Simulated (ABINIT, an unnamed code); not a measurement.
# TlCl (Pm-3m): G0W0 with ABINIT, start to end, part 2 of 3

Wanted: ground state, empty states, screening and self-energy for TlCl (Pm-3m).

ABINIT 10.8.3; PBE and many-body steps on it, plane waves. Known limits of the many-body steps: not at the basis limit; no spin-orbit coupling; coarse k mesh.

So far. Step 2 (Ground state): The gap is direct, at (0.500, 0.000, 0.000).

The database entry behind the starting cell differs from later determinations by our own check (0.1 to 0.3 % short, probably kX units), so it need not match the best structure at ambient conditions.

### 3. Bands along the symmetry lines

Level of this step: DFT, PBE, plane waves, norm-conserving pseudopotentials (ABINIT).

Levels along a band path, at the cheap level, show where the edges lie and whether the meshes to come will hold them.

The input, run.abi:

```
acell 3*1.0 Angstrom
rprim 
  3.834000000000 0.000000000000 0.000000000000
  0.000000000000 3.834000000000 0.000000000000
  0.000000000000 0.000000000000 3.834000000000
ntypat 2
znucl 81 17
natom 2
typat 1 2
xred 
  0.000000000000 0.000000000000 0.000000000000
  0.500000000000 0.500000000000 0.500000000000
pp_dirpath "pseudos"
pseudos "Tl.upf, Cl.upf"
ecut 34
iscf -2
irdden 1
kptopt 0
nkpt 50
kpt 
  0.00000000 0.00000000 0.00000000
  0.00000000 0.06250000 0.00000000
  0.00000000 0.12500000 0.00000000
  0.00000000 0.18750000 0.00000000
  0.00000000 0.25000000 0.00000000
  0.00000000 0.31250000 0.00000000
  0.00000000 0.37500000 0.00000000
  0.00000000 0.43750000 0.00000000
  0.00000000 0.50000000 0.00000000
  0.06250000 0.50000000 0.00000000
  0.12500000 0.50000000 0.00000000
  0.18750000 0.50000000 0.00000000
  0.25000000 0.50000000 0.00000000
  0.31250000 0.50000000 0.00000000
  0.37500000 0.50000000 0.00000000
  0.43750000 0.50000000 0.00000000
  0.50000000 0.50000000 0.00000000
  0.43750000 0.43750000 0.00000000
  0.37500000 0.37500000 0.00000000
  0.31250000 0.31250000 0.00000000
  0.25000000 0.25000000 0.00000000
  0.18750000 0.18750000 0.00000000
  0.12500000 0.12500000 0.00000000
  0.06250000 0.06250000 0.00000000
  0.00000000 0.00000000 0.00000000
  0.06250000 0.06250000 0.06250000
  0.12500000 0.12500000 0.12500000
  0.18750000 0.18750000 0.18750000
  0.25000000 0.25000000 0.25000000
  0.31250000 0.31250000 0.31250000
  0.37500000 0.37500000 0.37500000
  0.43750000 0.43750000 0.43750000
  0.50000000 0.50000000 0.50000000
  0.43750000 0.50000000 0.43750000
  0.37500000 0.50000000 0.37500000
  0.31250000 0.50000000 0.31250000
  0.25000000 0.50000000 0.25000000
  0.18750000 0.50000000 0.18750000
  0.12500000 0.50000000 0.12500000
  0.06250000 0.50000000 0.06250000
  0.00000000 0.50000000 0.00000000
  0.50000000 0.50000000 0.50000000
  0.50000000 0.50000000 0.43750000
  0.50000000 0.50000000 0.37500000
  0.50000000 0.50000000 0.31250000
  0.50000000 0.50000000 0.25000000
  0.50000000 0.50000000 0.18750000
  0.50000000 0.50000000 0.12500000
  0.50000000 0.50000000 0.06250000
  0.50000000 0.50000000 0.00000000
istwfk *1
nband 21
nbdbuf 2
tolwfr 1e-08
nstep 40
prtwf 0
prtvol 0
indata_prefix "in"
outdata_prefix "out"
tmpdata_prefix "tmp"
```

Started as:

```sh
OMP_NUM_THREADS=1 mpirun -n 4 abinit run.abi > log
```

Numbers of over 12 decimals in the logs are rounded to 6 here.

The program printed:

```text
.Version 10.8.3 of ABINIT. v10.8.2 released Aug 2026.

 Symmetries : space group Pm -3 m (#221); Bravais cP (primitive cubic)
[... echo of the input left out ...]
== DATASET  1 ==================================================================
-   mpi_nproc: 4, omp_nthreads: 1 (-1 if OMP is not activated)

--- !DatasetInfo
iteration_state: {dtset: 1, }
dimensions: {natom: 2, nkpt: 50, mband: 21, nsppol: 1, nspinor: 1, nspden: 1, mpw: 3695, }
cutoff_energies: {ecut:  34.0, pawecutdg:  -1.0, }
electrons: {nelect:   2.80000000E+01, charge:   0.00000000E+00, occopt:   1.00000000E+00, tsmear:   1.00000000E-02, }

 Real(R)+Recip(G) space primitive vectors, cartesian coordinates (Bohr,Bohr^-1):
 R(1)=  7.2452100  0.0000000  0.0000000  G(1)=  0.1380222  0.0000000  0.0000000
 R(2)=  0.0000000  7.2452100  0.0000000  G(2)=  0.0000000  0.1380222  0.0000000
 R(3)=  0.0000000  0.0000000  7.2452100  G(3)=  0.0000000  0.0000000  0.1380222
 Unit cell volume ucvol=  3.8032330E+02 bohr^3
 Angles (23,13,12)=  9.00000000E+01  9.00000000E+01  9.00000000E+01 degrees

 getcut: wavevector=  0.0000  0.0000  0.0000  ngfft=  40  40  40
         ecut(hartree)=     34.000   => boxcut(ratio)=   2.10332

--- Pseudopotential description ------------------------------------------------
- Tl Generated using ONCVPSP code by D. R. Hamann
- 81.00000  21.00000  220201                  znucl, zion, pspdat
12 -101130 3 -1 2026                          pspcod,pspxc,lmax,lloc,mmax
     nproj     2     2     2     1
  pspatm : epsatm=   25.91746799
         --- l  ekb(1:nproj) -->
             0   15.652818    1.765788
             1    7.550351    1.235040
             2    3.870454    0.539641
             3    7.670230
 pspatm: atomic psp has been read  and splines computed

- Cl Generated using ONCVPSP code by D. R. Hamann
- 17.00000   7.00000  171031                  znucl, zion, pspdat
12 -101130 2 -1 1028                          pspcod,pspxc,lmax,lloc,mmax
     nproj     2     2     2     0
  pspatm : epsatm=    9.12776517
         --- l  ekb(1:nproj) -->
[...]
pspatm: atomic psp has been read  and splines computed

--------------------------------------------------------------------------------

================================================================================
 prteigrs : about to open file out_EIG
 Non-SCF case, kpt    1 (  0.00000  0.00000  0.00000), residuals and eigenvalues=
  6.56E-09  2.23E-09  2.80E-09  9.57E-09  3.61E-09  3.44E-09  7.49E-09  2.98E-09
  4.32E-09  5.34E-09  2.54E-09  1.89E-09  2.45E-09  3.65E-09  2.62E-09  7.58E-09
  2.27E-09  6.99E-09  7.53E-09  2.70E-05  8.19E-08
 -4.4509E+00 -2.4338E+00 -2.4338E+00 -2.4338E+00 -3.5479E-01 -2.1379E-01
 -2.1379E-01 -2.0482E-01 -2.0482E-01 -2.0482E-01 -1.5821E-02  9.5562E-02
  9.5562E-02  9.5562E-02  4.3826E-01  4.3826E-01  4.3905E-01  4.3905E-01
[...]
Non-SCF case, kpt    3 (  0.00000  0.12500  0.00000), residuals and eigenvalues=
[...]
5.82E-09  6.99E-09  4.71E-09  1.63E-04  7.56E-05
[...]
Non-SCF case, kpt   49 (  0.50000  0.50000  0.06250), residuals and eigenvalues=
[...]
Non-SCF case, kpt   50 (  0.50000  0.50000  0.00000), residuals and eigenvalues=
[...]
-2.0697E-01 -2.0697E-01 -2.0569E-01 -2.0238E-01  2.8099E-02  4.1896E-02
  4.1896E-02  1.1301E-01  3.3131E-01  3.3131E-01  4.6042E-01  4.6295E-01
[...]
--- !ResultsGS
iteration_state: {dtset: 1, }
comment   : Summary of ground state results
lattice_vectors:
- [  7.2452100,   0.0000000,   0.0000000, ]
- [  0.0000000,   7.2452100,   0.0000000, ]
- [  0.0000000,   0.0000000,   7.2452100, ]
lattice_lengths: [   7.24521,    7.24521,    7.24521, ]
lattice_angles: [ 90.000,  90.000,  90.000, ] # degrees, (23, 13, 12)
lattice_volume:   3.8032330E+02
convergence: {deltae:  0.000E+00, res2:  0.000E+00, residm:  9.966E-09, diffor:  0.000E+00, }
etotal    :  -2.07527405E+02
entropy   :   0.00000000E+00
fermie    :   1.51674752E-01
cartesian_stress_tensor: null
pressure_GPa: null
xred      :
- [  0.0000E+00,   0.0000E+00,   0.0000E+00, Tl]
- [  5.0000E-01,   5.0000E-01,   5.0000E-01, Cl]
cartesian_forces: null
force_length_stats: {min: null, max: null, mean: null, }

 Integrated electronic density in atomic spheres:
 ------------------------------------------------
 Atom  Sphere_radius  Integrated_density
[...]
================================================================================

 ----iterations are completed or convergence reached----

 Mean square residual over all n,k,spin=   49.840E-10; max=  99.655E-10
 reduced coordinates (array xred) for    2 atoms
       0.000000000000      0.000000000000      0.000000000000
       0.500000000000      0.500000000000      0.500000000000

 cartesian coordinates (angstrom) at end:
    1      0.000000     0.000000     0.000000
    2      1.917000     1.917000     1.917000
 length scales=  1.889726125908  1.889726125908  1.889726125908 bohr
              =  1.000000000000  1.000000000000  1.000000000000 angstroms
 prteigrs : about to open file out_EIG
 Eigenvalues (hartree) for nkpt=  50  k points:
 kpt#   1, nband= 21, wtk=  1.00000, kpt=  0.0000  0.0000  0.0000 (reduced coord)
[...]
kpt#   2, nband= 21, wtk=  1.00000, kpt=  0.0000  0.0625  0.0000 (reduced coord)
[...]
kpt#   3, nband= 21, wtk=  1.00000, kpt=  0.0000  0.1250  0.0000 (reduced coord)
[...]
kpt#  49, nband= 21, wtk=  1.00000, kpt=  0.5000  0.5000  0.0625 (reduced coord)
[...]
0.44385    0.46496    0.56982    0.56982    0.59561
 kpt#  50, nband= 21, wtk=  1.00000, kpt=  0.5000  0.5000  0.0000 (reduced coord)
  -4.45086   -2.43379   -2.43379   -2.43377   -0.34165   -0.21025   -0.20697   -0.20697
  -0.20569   -0.20238    0.02810    0.04190    0.04190    0.11301    0.33131    0.33131
   0.46042    0.46295    0.56725    0.56725    0.57450

== END DATASET(S) ==============================================================
================================================================================

 -outvars: echo values of variables after computation  --------
            nband          21
             nkpt          50
          spgroup         221
 [... the other variables as echoed above ...]

 Calculation completed.
```

Numbers from this step:

```yaml
gap: 2.082 eV
k_of_the_valence_top: 0, 0.5, 0
k_of_the_conduction_bottom: 0, 0.5, 0
least_direct_gap: 2.082 eV
```

The gap is 2.082 eV, as in the run before at this level.

The electronic bands at the labelled points (eV, zero at the top of the highest filled band):

```csv
point,band 11,band 12,band 13,band 14,band 15,band 16,band 17,band 18
Γ,-4.56,-1.53,-1.53,-1.53,7.80,7.80,7.82,7.82
halfway,-5.02,-1.32,-1.32,-1.02,4.44,7.18,7.18,8.16
X,-5.44,-1.10,-1.10,0.00,2.08,6.56,6.56,8.73
halfway,-4.87,-2.21,-1.07,-1.01,3.49,5.45,7.27,9.26
M,-3.36,-2.99,-2.99,-1.05,4.89,4.89,8.40,8.47
halfway,-4.88,-2.29,-1.20,-0.48,4.12,5.60,7.27,9.32
Γ,-4.56,-1.53,-1.53,-1.53,7.80,7.80,7.82,7.82
halfway,-4.60,-1.97,-1.97,-0.62,4.83,4.83,5.36,10.57
R,-2.16,-2.02,-2.02,-2.02,2.54,2.54,2.54,12.84
halfway,-4.30,-2.19,-1.60,-1.27,3.73,4.04,6.31,10.48
X,-5.44,-1.10,-1.10,0.00,2.08,6.56,6.56,8.73
jump to R,-2.16,-2.02,-2.02,-2.02,2.54,2.54,2.54,12.84
halfway,-2.89,-2.56,-2.56,-1.58,3.67,3.67,4.82,10.16
M,-3.36,-2.99,-2.99,-1.05,4.89,4.89,8.40,8.47
```

The electronic bands as a text plot (rows in eV, shown from -8.0 to 7.8 only):

```
    7.5 |++++       +     +++++++++
    6.8 |+   +++++++            ++ ++                +++++     +
    6.2 | +      ++           ++     +              +   +     +
    5.5 |  +       ++      +++        +++++           ++
    4.9 |            ++++++   +         ++        ++ +       +  +
    4.2 |   +        +    ++++            +++    +  +       + ++
    3.5 |    +      +                      ++     ++++      ++
    2.9 |     +    +                         +  ++    ++  ++
    2.2 |      ++++                           ++        ++
    1.6 |
    0.9 |
    0.2 |       **                                       *
   -0.4 |    ***  **        ***      *****            ***
   -1.1 | ************************ **     *         ******    ***
   -1.7 |**       ** *    *   **************************  ****
   -2.4 |           * * ** ***               ********     ****
   -3.1 |            ******                **    *           ****
   -3.7 |             * **                        **
   -4.4 |**          *    *     *****   ***         *
   -5.0 |  ****   ***      *****     ***             ***
   -5.7 |      ***                                      **
   -6.4 |
   -7.0 |
   -7.7 |
         Γ      X      M          Γ            R        X|R     M
```

### 4. Empty states on the mesh, 4×4×4 mesh, 190 bands

The sums over transitions need many empty states on a uniform mesh; this step solves for them.

The input, run.abi:

```
acell 3*1.0 Angstrom
rprim 
  3.834000000000 0.000000000000 0.000000000000
  0.000000000000 3.834000000000 0.000000000000
  0.000000000000 0.000000000000 3.834000000000
ntypat 2
znucl 81 17
natom 2
typat 1 2
xred 
  0.000000000000 0.000000000000 0.000000000000
  0.500000000000 0.500000000000 0.500000000000
pp_dirpath "pseudos"
pseudos "Tl.upf, Cl.upf"
ecut 34
ngkpt 4 4 4
nshiftk 1
shiftk 0 0 0
kptopt 1
chksymbreak 0
irdden 1
istwfk *1
nband 190
prtvol 0
optdriver 6
gwr_task "HDIAGO"
paral_kgb 0
occopt 1
indata_prefix "in"
outdata_prefix "out"
tmpdata_prefix "tmp"
```

The program printed:

```text
[banner, memory and clock lines left out]
.Version 10.8.3 of ABINIT. v10.8.2 released Aug 2026.

 Symmetries : space group Pm -3 m (#221); Bravais cP (primitive cubic)
[... echo of the input left out ...]
== DATASET  1 ==================================================================
-   mpi_nproc: 4, omp_nthreads: 1 (-1 if OMP is not activated)

--- !DatasetInfo
iteration_state: {dtset: 1, }
dimensions: {natom: 2, nkpt: 10, mband: 190, nsppol: 1, nspinor: 1, nspden: 1, mpw: 3695, }
cutoff_energies: {ecut:  34.0, pawecutdg:  -1.0, }
electrons: {nelect:   2.80000000E+01, charge:   0.00000000E+00, occopt:   1.00000000E+00, tsmear:   1.00000000E-02, }

.Using double precision arithmetic; gwpc =  8

- Reading GS density from: in_DEN

--- Pseudopotential description ------------------------------------------------
- Tl Generated using ONCVPSP code by D. R. Hamann
- 81.00000  21.00000  220201                  znucl, zion, pspdat
12 -101130 3 -1 2026                          pspcod,pspxc,lmax,lloc,mmax
     nproj     2     2     2     1
  pspatm : epsatm=   25.91746799
         --- l  ekb(1:nproj) -->
             0   15.652818    1.765788
             1    7.550351    1.235040
             2    3.870454    0.539641
             3    7.670230
 pspatm: atomic psp has been read  and splines computed

- Cl Generated using ONCVPSP code by D. R. Hamann
- 17.00000   7.00000  171031                  znucl, zion, pspdat
12 -101130 2 -1 1028                          pspcod,pspxc,lmax,lloc,mmax
     nproj     2     2     2     0
  pspatm : epsatm=    9.12776517
         --- l  ekb(1:nproj) -->
             0    8.139296    0.698720
             1    3.821713    1.107519
             2   -2.938609   -0.805455
 pspatm: atomic psp has been read  and splines computed

   9.81266528E+02                                ecore*ucvol(ha*bohr**3)

 Total charge density [el/Bohr^3]
)     Maximum=    2.0012E+00  at reduced coord.    0.0000    0.0000    0.9000
)     Minimum=    4.3267E-03  at reduced coord.    0.5000    0.5000    0.5000
   Integrated=    2.8000E+01

 === KS gaps after direct diagonalization ===
 Direct band gap semiconductor
 Fundamental gap:     2.082 (eV)
   VBM:     4.127 (eV) at k: [ 5.0000E-01,  0.0000E+00,  0.0000E+00]
   CBM:     6.209 (eV) at k: [ 5.0000E-01,  0.0000E+00,  0.0000E+00]
 Direct gap:         2.082 (eV) at k: [ 5.0000E-01,  0.0000E+00,  0.0000E+00]

== END DATASET(S) ==============================================================

 -outvars: echo values of variables after computation  --------
           etotal      0.0000000000E+00
            nband         190
             nkpt          10
          spgroup         221
 [... the other variables as echoed above ...]

 Calculation completed.
```

Numbers from this step:

| Property | Result |
| --- | --- |
| gap | 2.082 eV |
| k of the valence top | 0.5, 0, 0 |
| k of the conduction bottom | 0.5, 0, 0 |
| least direct gap | 2.082 eV |
| k points computed | 10 |
| lowest point of the top converged band, above the valence top | 111.2298 eV |

On this mesh the gap is 2.082 eV.

### 5. Screening, 4×4×4 mesh, 182 bands, screening to 217.7 eV

The RPA dielectric matrix is built and inverted for each q.

This step: RPA screening on PBE, plane waves, norm-conserving pseudopotentials.

run.abi: that of step 4 with these lines changed.

```diff
@@ -20,10 +20,11 @@
 chksymbreak 0
-irdden 1
 istwfk *1
-nband 190
-prtvol 0
-optdriver 6
-gwr_task "HDIAGO"
-paral_kgb 0
 occopt 1
+irdwfk 1
+optdriver 3
+nband 182
+ecuteps 8
+inclvkb 2
+awtr 1
+symchi 1
 indata_prefix "in"
```

The program printed:

```text
.Version 10.8.3 of ABINIT. v10.8.2 released Aug 2026.

 Symmetries : space group Pm -3 m (#221); Bravais cP (primitive cubic)
[... echo of the input left out ...]
== DATASET  1 ==================================================================
-   mpi_nproc: 4, omp_nthreads: 1 (-1 if OMP is not activated)

--- !DatasetInfo
iteration_state: {dtset: 1, }
dimensions: {natom: 2, nkpt: 10, mband: 182, nsppol: 1, nspinor: 1, nspden: 1, mpw: 3695, }
cutoff_energies: {ecut:  34.0, pawecutdg:  -1.0, }
electrons: {nelect:   2.80000000E+01, charge:   0.00000000E+00, occopt:   1.00000000E+00, tsmear:   1.00000000E-02, }

 SCREENING: Calculation of the susceptibility and dielectric matrices

 Based on a program developped by R.W. Godby, V. Olevano, G. Onida, and L. Reining.
 Incorporated in ABINIT by V. Olevano, G.-M. Rignanese, and M. Torrent.
.Using double precision arithmetic ; gwpc =  8

[... cell and pseudopotentials left out ...]
--------------------------------------------------------------------------------

 ==== K-mesh for the wavefunctions ====
 Number of points in the irreducible wedge :    10
[... list of points left out ...]
 Together with 48 symmetry operations and time-reversal symmetry
 yields    64 points in the full Brillouin Zone.

 ==== Q-mesh for the screening function ====
 Number of points in the irreducible wedge :    10
[... list of points left out ...]
 Together with 48 symmetry operations and time-reversal symmetry
 yields    64 points in the full Brillouin Zone.

 setmesh: FFT mesh size selected  =    30x   30x   30
          total number of points  =        27000

 vcoul_init : cutoff-mode = AUXILIARY_FUNCTION
 q-points for optical limit:   1
     1)      0.000010    0.000020    0.000030

- screening: taking advantage of time-reversal symmetry
- Maximum band index for partially occupied states nbvw = 14
- Remaining bands to be divided among processors   nbcw = 168
- Number of bands treated by each node ~42

 Number of electrons calculated from density =   28.0000; Expected =   28.0000
 average of density, n =  0.073622
 r_s =    1.4801
 omega_plasma =   26.1733 [eV]

 calculating chi0 at frequencies [eV] :
  1    0.000000E+00    0.000000E+00
  2    0.000000E+00    2.617328E+01

--------------------------------------------------------------------------------
  q-point number  1        q = ( 0.000000, 0.000000, 0.000000) [r.l.u.]
--------------------------------------------------------------------------------
[... chi0 elements left out ...]
 For q-point:  0.000010 0.000020 0.000030
  dielectric constant =   5.5098
  dielectric constant without local fields =   6.4585

  Average fulfillment of the sum rule on Im[epsilon] for q-point    1 :     82.70  [%]
[... wings left out ...]
  q-point number  2        q = ( 0.250000, 0.000000, 0.000000) [r.l.u.]
--------------------------------------------------------------------------------
[... chi0 elements left out ...]
  Average fulfillment of the sum rule on Im[epsilon] for q-point    2 :     91.86  [%]

 [... 8 further q-points ...]
```

This step gave:

* ε∞ with local fields, on this mesh, along the program's q direction: 5.510
* the same without local fields: 6.458
* plasma frequency: 26.17 eV
* plane waves in the screening matrix: 437

Local fields lower ε∞ by 15 %. On a Γ-centred mesh this coarse the value itself is usually too large, while a short band sum pulls it down.

(Continued in part 3 of 3.)

[Paths, hosts, dates, memory and timing lines, banners, echoed tables and standing remarks are left out of the program output.]

[Logs are printed without paths, hosts, clocks, repeated set-up lines and the standing remarks that a program may print on its own settings, such as how far it seeks lower states.]

[Runs of the session that timed out or met a known fault of the program may be left out.]

[Hosts, paths, dates, database ids (printed as entryN), source tags and the programs' standing remarks are cut or masked in the printed files.]

[G0W0 gaps are taken among the corrected bands and points alone; a level outside them can change the order at an edge.]

[Where the unnamed code stands beside ABINIT at settings called matched, ABINIT's density can come from a denser mesh and the files from another edition; pairs whose starting gaps differed by over 0.03 eV were left out, so agreement reads better than it is.]
